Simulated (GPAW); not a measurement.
**Optical response of BaZrO3**

Wanted: where BaZrO3 starts to absorb, how strongly, and its refractive index.

Calculated with GPAW 26.7.0; DFT, PBE, plane-wave PAW (GPAW data sets), scalar-relativistic, RPA, optical limit.

## (1) The structure

It takes space group Pm-3m (No. 221, cubic). The conventional cell has a = 4.191 Å, b = 4.191 Å, c = 4.191 Å, α = 90.00°, β = 90.00°, γ = 90.00°. Ba has 12 O at 2.96 Å nearest. Nearest to Zr lie 6 O at 2.10 Å. Nearest to O lie 2 Zr at 2.10 Å and 4 Ba at 2.96 Å. Farther neighbours and most contacts between anions are not listed.

As a file:

```
Ba Zr O
1.0
     4.19134    0.00000    0.00000
     0.00000    4.19134    0.00000
     0.00000    0.00000    4.19134
Ba Zr O
1 1 3
Direct
  0.00000 0.00000 0.00000
  0.50000 0.50000 0.50000
  0.50000 0.50000 0.00000
  0.50000 0.00000 0.50000
  0.00000 0.50000 0.50000
```

## (2) Ground state

The self-consistent density comes first; it also tells whether there is a gap, which decides the occupations and the need for a Drude term.

This step: DFT, PBE, plane-wave PAW (GPAW data sets), scalar-relativistic, ground state (GPAW 26.7.0).

Input file gs.py:

```python
from ase import Atoms
from ase.dft.bandgap import bandgap
from gpaw import GPAW, PW, FermiDirac

atoms = Atoms(['Ba', 'Zr', 'O', 'O', 'O'],
              cell=[[4.191340000000, 0.000000000000, 0.000000000000],
                    [0.000000000000, 4.191340000000, 0.000000000000],
                    [0.000000000000, 0.000000000000, 4.191340000000]],
              scaled_positions=[[0.000000000000, 0.000000000000, 0.000000000000],
                                [0.500000000000, 0.500000000000, 0.500000000000],
                                [0.500000000000, 0.500000000000, 0.000000000000],
                                [0.500000000000, 0.000000000000, 0.500000000000],
                                [0.000000000000, 0.500000000000, 0.500000000000]],
              pbc=[True, True, True])
atoms.calc = GPAW(mode=PW(500), xc='PBE', kpts={'size': (5, 5, 5), 'gamma': True},
                  occupations=FermiDirac(0.05), maxiter=150, txt='gs.txt')
print('energy (eV)', atoms.get_potential_energy())
print('Fermi level (eV)', atoms.calc.get_fermi_level())
print('valence electrons', atoms.calc.get_number_of_electrons())
print('gap (eV)', bandgap(atoms.calc, output=None)[0])
print('direct gap (eV)', bandgap(atoms.calc, direct=True, output=None)[0])
atoms.calc.write('gs.gpw')
```

On the command line:

```
> OMP_NUM_THREADS=1 python gs.py
```

Numbers of over 12 decimals in the logs are rounded to 6 here.

The log of the run:

```text
__  _  _
 | _ |_)|_||  |
 |__||  | ||/\| - 26.7.0

Versions:
  Python: 3.12.14
  ASE:    3.29.0
  Numpy:  2.5.5
  Scipy:  1.18.1
  Libxc:  7.0.0

Input parameters:
  mode=PW(ecut=500.0),
  kpts=MonkhorstPack(size=(5, 5, 5), gamma=True),
  maxiter=150,
  occupations=Occupations(name='fermi-dirac', width=0.05, fixmagmom=False),
  xc=XC(name='PBE')

Diagonalizing LCAO Hamiltonian
Converting LCAO to pw mode
    .---------.
   /|         |
  / |         |
 *  |         |
 | O|  Zr     |
 |  .---------.
 | /  OO     /
 |/         /
 Ba--------*

Atoms  # Å, Bohr magnetons
|   | symbol |        x |        y |        z |    initial magnetic moments |
| 0 |     Ba | 0.000000 | 0.000000 | 0.000000 | ( 0.0000,  0.0000,  0.0000) |
| 1 |     Zr | 2.095670 | 2.095670 | 2.095670 | ( 0.0000,  0.0000,  0.0000) |
| 2 |      O | 2.095670 | 2.095670 | 0.000000 | ( 0.0000,  0.0000,  0.0000) |
| 3 |      O | 2.095670 | 0.000000 | 2.095670 | ( 0.0000,  0.0000,  0.0000) |
| 4 |      O | 0.000000 | 2.095670 | 2.095670 | ( 0.0000,  0.0000,  0.0000) |

Unit cell  # Å
| periodic |        x |        y |        z |  lengths |    angles |
|      yes | 4.191340 | 0.000000 | 0.000000 | 4.191340 | 90.000000 |
|      yes | 0.000000 | 4.191340 | 0.000000 | 4.191340 | 90.000000 |
|      yes | 0.000000 | 0.000000 | 4.191340 | 4.191340 | 90.000000 |

Number of symmetries: 48
Symmetry operations  # r_c * U_cc + t_c -> r_c
|    | kind |            matrix            |
|  0 |  E   |  1, 0, 0,  0, 1, 0,  0, 0, 1 |
|  1 |  σ   |  1, 0, 0,  0, 1, 0,  0, 0,-1 |
|  2 |  σ   |  1, 0, 0,  0, 0, 1,  0, 1, 0 |
|  3 |  C4  |  1, 0, 0,  0, 0, 1,  0,-1, 0 |
|  4 |  C4  |  1, 0, 0,  0, 0,-1,  0, 1, 0 |
|  5 |  σ   |  1, 0, 0,  0, 0,-1,  0,-1, 0 |
|  6 |  σ   |  1, 0, 0,  0,-1, 0,  0, 0, 1 |
|  7 |  C2  |  1, 0, 0,  0,-1, 0,  0, 0,-1 |
|  8 |  σ   |  0, 1, 0,  1, 0, 0,  0, 0, 1 |
|  9 |  C2  |  0, 1, 0,  1, 0, 0,  0, 0,-1 |
| 10 |  C3  |  0, 1, 0,  0, 0, 1,  1, 0, 0 |
| 11 |  S6  |  0, 1, 0,  0, 0, 1, -1, 0, 0 |
| 12 |  S6  |  0, 1, 0,  0, 0,-1,  1, 0, 0 |
| 13 |  C3  |  0, 1, 0,  0, 0,-1, -1, 0, 0 |
| 14 |  C4  |  0, 1, 0, -1, 0, 0,  0, 0, 1 |
| 15 |  S4  |  0, 1, 0, -1, 0, 0,  0, 0,-1 |
| 16 |  C3  |  0, 0, 1,  1, 0, 0,  0, 1, 0 |
| 17 |  S6  |  0, 0, 1,  1, 0, 0,  0,-1, 0 |
| 18 |  σ   |  0, 0, 1,  0, 1, 0,  1, 0, 0 |
| 19 |  C4  |  0, 0, 1,  0, 1, 0, -1, 0, 0 |
| 20 |  C2  |  0, 0, 1,  0,-1, 0,  1, 0, 0 |
| 21 |  S4  |  0, 0, 1,  0,-1, 0, -1, 0, 0 |
| 22 |  S6  |  0, 0, 1, -1, 0, 0,  0, 1, 0 |
| 23 |  C3  |  0, 0, 1, -1, 0, 0,  0,-1, 0 |
| 24 |  S6  |  0, 0,-1,  1, 0, 0,  0, 1, 0 |
| 25 |  C3  |  0, 0,-1,  1, 0, 0,  0,-1, 0 |
| 26 |  C4  |  0, 0,-1,  0, 1, 0,  1, 0, 0 |
| 27 |  σ   |  0, 0,-1,  0, 1, 0, -1, 0, 0 |
| 28 |  S4  |  0, 0,-1,  0,-1, 0,  1, 0, 0 |
| 29 |  C2  |  0, 0,-1,  0,-1, 0, -1, 0, 0 |
| 30 |  C3  |  0, 0,-1, -1, 0, 0,  0, 1, 0 |
| 31 |  S6  |  0, 0,-1, -1, 0, 0,  0,-1, 0 |
| 32 |  C4  |  0,-1, 0,  1, 0, 0,  0, 0, 1 |
| 33 |  S4  |  0,-1, 0,  1, 0, 0,  0, 0,-1 |
| 34 |  S6  |  0,-1, 0,  0, 0, 1,  1, 0, 0 |
| 35 |  C3  |  0,-1, 0,  0, 0, 1, -1, 0, 0 |
| 36 |  C3  |  0,-1, 0,  0, 0,-1,  1, 0, 0 |
| 37 |  S6  |  0,-1, 0,  0, 0,-1, -1, 0, 0 |
| 38 |  σ   |  0,-1, 0, -1, 0, 0,  0, 0, 1 |
| 39 |  C2  |  0,-1, 0, -1, 0, 0,  0, 0,-1 |
| 40 |  σ   | -1, 0, 0,  0, 1, 0,  0, 0, 1 |
| 41 |  C2  | -1, 0, 0,  0, 1, 0,  0, 0,-1 |
| 42 |  C2  | -1, 0, 0,  0, 0, 1,  0, 1, 0 |
| 43 |  S4  | -1, 0, 0,  0, 0, 1,  0,-1, 0 |
| 44 |  S4  | -1, 0, 0,  0, 0,-1,  0, 1, 0 |
| 45 |  C2  | -1, 0, 0,  0, 0,-1,  0,-1, 0 |
| 46 |  C2  | -1, 0, 0,  0,-1, 0,  0, 0, 1 |
| 47 |  i   | -1, 0, 0,  0,-1, 0,  0, 0,-1 |

BZ-sampling:
  Number of BZ points: 125
  Number of IBZ points: 10

  Monkhorst-Pack size: [5, 5, 5]
  Monkhorst-Pack shift: [0, 0, 0]

K-points  # in reciprocal-cell coordinates
|   |                                coordinates |     weight |
| 0 | (  0.00000000,   0.00000000,   0.00000000) | 0.00800000 |
| 1 | (  0.20000000,   0.00000000,   0.00000000) | 0.04800000 |
| 2 | (  0.20000000,   0.20000000,   0.00000000) | 0.09600000 |
| 3 | (  0.20000000,   0.20000000,   0.20000000) | 0.06400000 |
| 4 | (  0.40000000,   0.00000000,   0.00000000) | 0.04800000 |
| 5 | (  0.40000000,   0.20000000,   0.00000000) | 0.19200000 |
| 6 | (  0.40000000,   0.20000000,   0.20000000) | 0.19200000 |
| 7 | (  0.40000000,   0.40000000,   0.00000000) | 0.09600000 |
| 8 | (  0.40000000,   0.40000000,   0.20000000) | 0.19200000 |
| 9 | (  0.40000000,   0.40000000,   0.40000000) | 0.06400000 |

Plane wave coefficients: 1887
Cutoff: 500.0 eV

Spin-components: 1 (collinear spins)
Bands:           28
Projectors:      27
Spin-degeneracy: 2
Datatype:        complex128

Parallelization:
  kpt:    1
  domain: 1
  band:   1

Density:
  Valence electrons: 40.0
  Components: 1
  Grid points: [24 24 24]
  Charge: 0.0  # |e|

Potential:
  Grid points: [24 24 24]

species:
  Ba:
    name:    Barium
    id:
    Z:       56.0
    valence: 10
    core:    46
    charge:  0.0  # [|e|]
    compensation charges:
      type: gauss
      rc: 0.37  # [Å]
      lmax: 2
    cutoffs:
      filter: 2.06  # [Å]
      core: 2.33  # [Å]
    projectors
    | kind |    occ | energy [eV] | rcut [Å] |
    |   5s |  2.000 |     -33.644 |    1.164 |
    |   6s |  2.000 |      -3.229 |    1.164 |
    |   5p |  6.000 |     -18.744 |    1.164 |
    |    p |        |       0.000 |    1.164 |
    |    d |        |       0.000 |    1.164 |
    |    d |        |      27.211 |    1.164 |

    Using partial waves for Ba as LCAO basis

  Zr:
    name:    Zirconium
    id:
    Z:       40.0
    valence: 12
    core:    28
    charge:  0.0  # [|e|]
    compensation charges:
      type: gauss
      rc: 0.40  # [Å]
      lmax: 2
    cutoffs:
      filter: 2.39  # [Å]
      core: 1.59  # [Å]
    projectors
    | kind |    occ | energy [eV] | rcut [Å] |
    |   4s |  2.000 |     -54.478 |    1.323 |
    |   5s |  2.000 |      -4.438 |    1.323 |
    |   4p |  6.000 |     -32.467 |    1.334 |
    |   5p |  0.000 |      -1.470 |    1.334 |
    |   4d |  2.000 |      -3.600 |    1.244 |
    |    d |        |      23.611 |    1.244 |

    Using partial waves for Zr as LCAO basis

  O:
    name:    Oxygen
    id:
    Z:       8.0
    valence: 6
    core:    2
    charge:  0.0  # [|e|]
    compensation charges:
      type: gauss
      rc: 0.21  # [Å]
      lmax: 2
    cutoffs:
      filter: 1.17  # [Å]
      core: 0.83  # [Å]
    projectors
    | kind |    occ | energy [eV] | rcut [Å] |
    |   2s |  2.000 |     -23.961 |    0.688 |
    |   2p |  4.000 |      -9.029 |    0.598 |
    |    s |        |       3.251 |    0.688 |
    |    p |        |      18.182 |    0.598 |
    |    d |        |       0.000 |    0.619 |

    Using partial waves for O as LCAO basis

Reference energy: -325293.970650  # eV

eigensolver:
  PPCG
  Converge bands: occupied
  niter=2

density mixing:
  MSR1-Mixer
  Pratt-step length: 0.05
  Maximum mixing coefficient: 0.75
  Old densities: 10
  SVD Regularization: 0.005
  Good broyden scale: 1.0
  Trust region scale: 1.0
  Backstep threshold: 4.0
  History deletion threshold: 6.0
  Fourier metric: weight=20.0, sigma=0.015

occupation numbers:
  Fermi-Dirac:
    width: 0.0500  # eV

poisson solver:
  ecut: 4000.0  # eV

xc functional:
  name: PBE with 2 nearest neighbor stencil

convergence criteria:
- Maximum [total energy] change in last 3 cyles: 0.0005 eV / valence electron
- Maximum integral of absolute [dens]ity change: 0.0001 electrons / valence electron
- Maximum integral of absolute [eigenst]ate change: 4e-08 eV^2 / valence electron
maximum number of iterations: 150

SCF iterations
|iter     |      energy | eigst |  dens |
|iter:   1||  -44.427827 | +0.10 |       |
|iter:   2||  -43.138445 | -1.39 | -0.88 |
|iter:   3||  -40.081797 | -0.32 | -0.94 |
|iter:   4||  -40.069622 | -1.97 | -1.50 |
|iter:   5||  -40.078224c| -2.81 | -1.72 |
|iter:   6||  -40.079228c| -4.20 | -2.56 |
|iter:   7||  -40.079353c| -5.27 | -3.07 |
|iter:   8||  -40.079362c| -6.30 | -3.67 |
|iter:   9||  -40.079362c| -7.79c| -4.63c|

Converged in 9 steps
SCF loop duration: 10.456 s (1.162 s/step)
Energy contributions relative to reference atoms: (reference = -325293.970650)

Energy contributions:
  Kinetic:          36.648739
  Coulomb:         -37.796806
  Zero:              0.187636
  External:          0.000000
  Xc:              -39.118931
  Entropy:          -0.000000
  Spinorbit:         0.000000
  ----------------------------
  Free energy:     -40.079362
  Extrapolated:    -40.079362

dipole moment: (-37.144108, -37.144108, -37.144108)  # |e|*Ang

Fermi level: 8.201
Eigenvalues  # (at kpt = [0.000, 0.000, 0.000])
| band index |      eig [eV] | occ [0-2] |
|          0 |       -39.807 |     2.000 |
|        ... |               |           |
|         12 |         5.779 |     2.000 |
|         13 |         5.779 |     2.000 |
|         14 |         6.234 |     2.000 |
|         15 |         6.234 |     2.000 |
|         16 |         6.234 |     2.000 |
|         17 |         7.019 |     2.000 |
|         18 |         7.019 |     2.000 |
|         19 |         7.019 |     2.000 |
|         20 |        10.423 |     0.000 |
|         21 |        10.423 |     0.000 |
|         22 |        10.423 |     0.000 |
|         23 |        11.907 |     0.000 |
|         24 |        11.907 |     0.000 |
|         25 |        13.143 |     0.000 |
|         26 |        14.652 |     0.000 |
|         27 |        14.652 |     0.000 |

Gap: 3.306 eV
Transition (v -> c):
  (s=0, k=9, n=19, [0.40, 0.40, 0.40]) -> (s=0, k=0, n=20, [0.00, 0.00, 0.00])
Direct/indirect transitions are different
Direct gap: 3.404 eV
Transition at: (s=0, k=0, n=19, [0.00, 0.00, 0.00])

--- standard output ---
energy (eV) -40.079362
Fermi level (eV) 8.201034
valence electrons 40.0
gap (eV) 3.306221
direct gap (eV) 3.404488
```

It took 13 s on 1 thread of Arm Neoverse V1, shared host; peak memory 0.16 GiB.

This step gave:

```
energy                 : -40.08 eV
Fermi energy           : 8.201 eV
gap on the k-mesh      : 3.306 eV
direct gap on the mesh : 3.404 eV
electrons              : 40
```

There is a gap, 3.31 eV on this mesh (points off the mesh can give less), so no carriers' term is needed.

## (3) Bands for the response

At the fixed density, many empty bands are solved on the mesh of the response, since the spectrum sums over them.

This step: DFT, PBE, plane-wave PAW (GPAW data sets), scalar-relativistic, bands at fixed density (GPAW 26.7.0).

Input file nscf.py:

```python
from ase.dft.bandgap import bandgap
from gpaw import GPAW, FermiDirac

calc = GPAW('gs.gpw').fixed_density(kpts={'size': (7, 7, 7), 'gamma': True}, nbands=61, convergence={'bands': 55},
                                    occupations=FermiDirac(0.001), txt='nscf.txt')
print('gap (eV)', bandgap(calc, output=None)[0])
print('direct gap (eV)', bandgap(calc, direct=True, output=None)[0])
print('top band over the Fermi level (eV)', min(calc.get_eigenvalues(kpt=k)[54] for k in range(len(calc.get_ibz_k_points()))) - calc.get_fermi_level())
calc.write('full.gpw', mode='all')
```

On the command line:

```
> OMP_NUM_THREADS=1 python nscf.py
```

The log of the run:

```text
Diagonalizing LCAO Hamiltonian
Converting LCAO to pw mode
convergence criteria:
- Maximum integral of absolute [eigenst]ate change: 4e-08 eV^2 / valence electron
maximum number of iterations: 150

SCF iterations
|iter     |      energy | eigst |  dens |
|iter:   1||             | +3.31 |       |
|iter:   2||             | +2.16 |       |
|iter:   3||             | +1.05 |       |
|iter:   4||             | -0.12 |       |
|iter:   5||             | -0.95 |       |
|iter:   6||             | -1.94 |       |
|iter:   7||             | -2.72 |       |
|iter:   8||             | -3.63 |       |
|iter:   9||             | -4.32 |       |
|iter:  10||             | -5.17 |       |
|iter:  11||             | -5.85 |       |
|iter:  12||             | -6.64 |       |
|iter:  13||             | -7.17 |       |
|iter:  14||             | -7.57c|       |
SCF steps: 14
  __  _  _
 | _ |_)|_||  |
 |__||  | ||/\| - 26.7.0

Versions:
  Python: 3.12.14
  ASE:    3.29.0
  Numpy:  2.5.5
  Scipy:  1.18.1
  Libxc:  7.0.0

Input parameters:
  mode=PW(ecut=500.0),
  convergence={'bands': 55},
  gpts=array([24, 24, 24]),
  kpts=MonkhorstPack(size=(7, 7, 7), gamma=True),
  maxiter=150,
  nbands=61,
  occupations=Occupations(name='fermi-dirac', width=0.001, fixmagmom=False),
  parallel={},
  xc=XC(name='PBE')

--- standard output ---
gap (eV) 3.258704
direct gap (eV) 3.404488
top band over the Fermi level (eV) 27.698337
```

Run time: 61 s. Hardware: 1 thread; peak memory 0.21 GiB.

This step gave:

- gap on the k-mesh: 3.259 eV

(Continued in part 2 of 2.)

[Machine, clock and banner lines and Python warnings are left out of the logs.]

[Logs are printed without paths, hosts, clocks, repeated set-up lines and the standing remarks that a program may print on its own settings, such as how far it seeks lower states.]

[Hosts, paths, dates, database ids (printed as entryN), source tags and the programs' standing remarks are cut or masked in the printed files.]
